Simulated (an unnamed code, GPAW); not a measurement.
# Cost against accuracy in the optics of Au3IO (model structure), part 2 of 2

Aim: to see which settings the spectrum of Au3IO (model structure) depends on, and what each costs. The structure is a model built here, which may or may not match a known phase. It was built so: All Ag replaced by Au and S replaced by O in the R3 structure of Ag3SI. The cell is first relaxed with the unnamed code.

GPAW 26.7.0; DFT, PBE, plane-wave PAW (GPAW data sets), scalar-relativistic, RPA, optical limit.

So far. Step 7 (ALDA kernel): ε∞ along x goes from 7.89 to 8.09. Step 8 (Bootstrap kernel with scissors of 0.5 eV): ε∞ along x goes from 7.89 to 7.93. Kernel and scissors change together here, so their effects are mixed.

### Step 9. Long-range kernel, α = 0.5 with scissors of 1 eV (continued)

The Im ε has structure finer than the step of the table below, so its rows give means over 0.5 eV, whole bins alone (the curve runs from 0 to 13.7 eV). Peaks (eV: height): base run 1.95: 4.60, 2.36: 5.42, 3.14: 13.0, 3.89: 11.7, 4.52: 9.70, 6.33: 5.66; long-range kernel, α = 0.5 with scissors of 1 eV 2.90: 10.3, 3.30: 12.3, 4.07: 23.3.

The runs together. Im ε against photon energy; means over each step:

| photon energy (eV) | base run | long-range kernel, α = 0.5 with scissors of 1 eV |
| --- | --- | --- |
| 0.5 | 0.0310 | 0.0203 |
| 1.0 | 0.0854 | 0.0459 |
| 1.5 | 0.579 | 0.0879 |
| 2.0 | 3.09 | 0.191 |
| 2.5 | 4.63 | 1.42 |
| 3.0 | 8.25 | 7.24 |
| 3.5 | 9.39 | 9.99 |
| 4.0 | 9.85 | 16.4 |
| 4.5 | 8.73 | 12.0 |
| 5.0 | 7.25 | 10.1 |
| 5.5 | 5.40 | 8.16 |
| 6.0 | 4.56 | 6.14 |
| 6.5 | 4.59 | 4.55 |
| 7.0 | 3.65 | 4.11 |
| 7.5 | 3.99 | 3.96 |
| 8.0 | 3.56 | 3.24 |
| 8.5 | 2.43 | 3.55 |
| 9.0 | 2.25 | 2.99 |
| 9.5 | 1.71 | 2.08 |
| 10.0 | 1.53 | 1.96 |
| 10.5 | 1.42 | 1.50 |
| 11.0 | 1.39 | 1.38 |
| 11.5 | 1.36 | 1.31 |
| 12.0 | 1.27 | 1.29 |
| 12.5 | 1.33 | 1.26 |
| 13.0 | 1.14 | 1.20 |

ε∞ along x goes from 7.89 to 8.14. Kernel and scissors change together here, so their effects are mixed.

### Step 10. Coarser mesh, 4×4×4

A change of the response mesh tests the sum over the zone.

This step: DFT, PBE, plane-wave PAW (GPAW data sets), scalar-relativistic, bands at fixed density (GPAW 26.7.0).

Input file nscf.py:

```python
from ase.dft.bandgap import bandgap
from gpaw import GPAW, FermiDirac

calc = GPAW('gs.gpw').fixed_density(kpts={'size': (4, 4, 4), 'gamma': True}, nbands=53, convergence={'bands': 47},
                                    occupations=FermiDirac(0.001), txt='nscf.txt')
print('gap (eV)', bandgap(calc, output=None)[0])
print('direct gap (eV)', bandgap(calc, direct=True, output=None)[0])
calc.write('full.gpw', mode='all')
```

Started as:

```bash
$ OMP_NUM_THREADS=1 python nscf.py
```

Against step 4 (now k-mesh 4×4×4), the gap on the k-mesh stays at 1.30 eV.

### Step 11. Dielectric function on the coarser mesh, 4×4×4

This step: DFT, PBE, plane-wave PAW (GPAW data sets), scalar-relativistic, RPA, optical limit (GPAW 26.7.0).

Input file df.py:

```python
from gpaw.response.df import DielectricFunction

df = DielectricFunction('full.gpw', frequencies={'type': 'nonlinear', 'domega0': 0.03, 'omega2': 8},
                        ecut=30,
                        eta=0.05,
                        nbands=47,
                        txt='df.txt')
for direction in ['x']:
    df.get_dielectric_function(xc='RPA', direction=direction, filename=f'df_{direction}.csv')
```

Started as:

```bash
$ OMP_NUM_THREADS=1 python df.py
```

This step gave:

```
electronic dielectric constant ε∞ along x : 7.889
```

The sum runs over mesh points 0.32 Å⁻¹ apart with no interpolation, so peaks are partly noise of the mesh, and static values can be far off.

The Im ε has structure finer than the step of the table below, so its rows give means over 0.5 eV, whole bins alone (the curve runs from 0 to 13.7 eV). Peaks (eV: height): base run 1.95: 4.60, 2.36: 5.42, 3.14: 13.0, 3.89: 11.7, 4.52: 9.70, 6.33: 5.66; dielectric function on the coarser mesh, 4×4×4 2.32: 12.3, 3.18: 11.3, 4.02: 11.7, 4.52: 11.1, 6.12: 5.87, 6.71: 6.1.

The runs together. The Im ε by photon energy; means over each step:

| photon energy (eV) | base run | dielectric function on the coarser mesh, 4×4×4 |
| --- | --- | --- |
| 0.5 | 0.0310 | 0.0310 |
| 1.0 | 0.0854 | 0.0870 |
| 1.5 | 0.579 | 0.758 |
| 2.0 | 3.09 | 2.67 |
| 2.5 | 4.63 | 5.23 |
| 3.0 | 8.25 | 7.78 |
| 3.5 | 9.39 | 9.03 |
| 4.0 | 9.85 | 10.4 |
| 4.5 | 8.73 | 9.21 |
| 5.0 | 7.25 | 6.63 |
| 5.5 | 5.40 | 4.92 |
| 6.0 | 4.56 | 4.97 |
| 6.5 | 4.59 | 4.56 |
| 7.0 | 3.65 | 3.95 |
| 7.5 | 3.99 | 3.97 |
| 8.0 | 3.56 | 3.35 |
| 8.5 | 2.43 | 2.49 |
| 9.0 | 2.25 | 2.15 |
| 9.5 | 1.71 | 1.74 |
| 10.0 | 1.53 | 1.59 |
| 10.5 | 1.42 | 1.34 |
| 11.0 | 1.39 | 1.46 |
| 11.5 | 1.36 | 1.26 |
| 12.0 | 1.27 | 1.33 |
| 12.5 | 1.33 | 1.47 |
| 13.0 | 1.14 | 1.09 |

ε∞ along x stays at 7.89.

### Step 12. The ladder

Missteps, static runs and runs along another axis are left out of this table.

The series side by side:

```
no.                                               run  electronic dielectric constant ε∞ along x
  1                          dielectric function, RPA                                      7.889
  2                                       ALDA kernel                                      8.090
  3          bootstrap kernel with scissors of 0.5 eV                                      7.933
  4  long-range kernel, α = 0.5 with scissors of 1 eV                                      8.144
  5    dielectric function on the coarser mesh, 4×4×4                                      7.889
```

### Step 13. Summary of results

- electronic dielectric constant ε∞, mean over x, y and z (by symmetry where fewer were run) (RPA): 7.59

What this shows: ε∞ moves most in “long-range kernel, α = 0.5 with scissors of 1 eV, E ∥ x” (+3 %), “ALDA kernel, E ∥ x” (+3 %) and “local-field cutoff, 130 eV, E ∥ z” (-2 %). It changes by under 1 % in “bootstrap kernel with scissors of 0.5 eV, E ∥ x” and “dielectric function on the coarser mesh, 4×4×4, E ∥ x”. On the mesh the gap is 1.30 eV and the least direct gap 1.36 eV, so on this mesh the band edges lie at different points. Across the runs of step 12 the electronic dielectric constant ε∞ along x runs from 7.89 (dielectric function on the coarser mesh, 4×4×4) to 8.14 (long-range kernel, α = 0.5 with scissors of 1 eV). In the base spectrum excitons and phonon-assisted transitions are missing; PBE gaps are as a rule too small, which pulls the onset down and ε∞ up. Long-range and bootstrap kernels model the attraction of electron and hole only roughly. Spin-orbit coupling is left out although heavy atoms are present. The curves end at 14 eV, about where the summed bands run out. The cell grew by 37 % in the relaxation, which can come from the guessed start or, where layers or molecules are weakly bound, from the missing dispersion term; a larger cell lowers ε. In this version of GPAW the matrix elements of the optical limit are incomplete, which can lower ε − 1 by up to a tenth where first-row anions or d states rule, and shift it by more in d metals. In the base run the sum runs over mesh points 0.21 Å⁻¹ apart with no interpolation, so peaks are partly noise of the mesh and static values carry its error. Besides steps told in other documents, this task had 1 run with a known fault of program or setting; those not told in a step above aren't shown.

[Machine, clock and banner lines and Python warnings are left out of the logs.]

[Logs are printed without paths, hosts, clocks, repeated set-up lines and the standing remarks that a program may print on its own settings, such as how far it seeks lower states.]

[Hosts, paths, dates, database ids (printed as entryN), source tags and the programs' standing remarks are cut or masked in the printed files.]
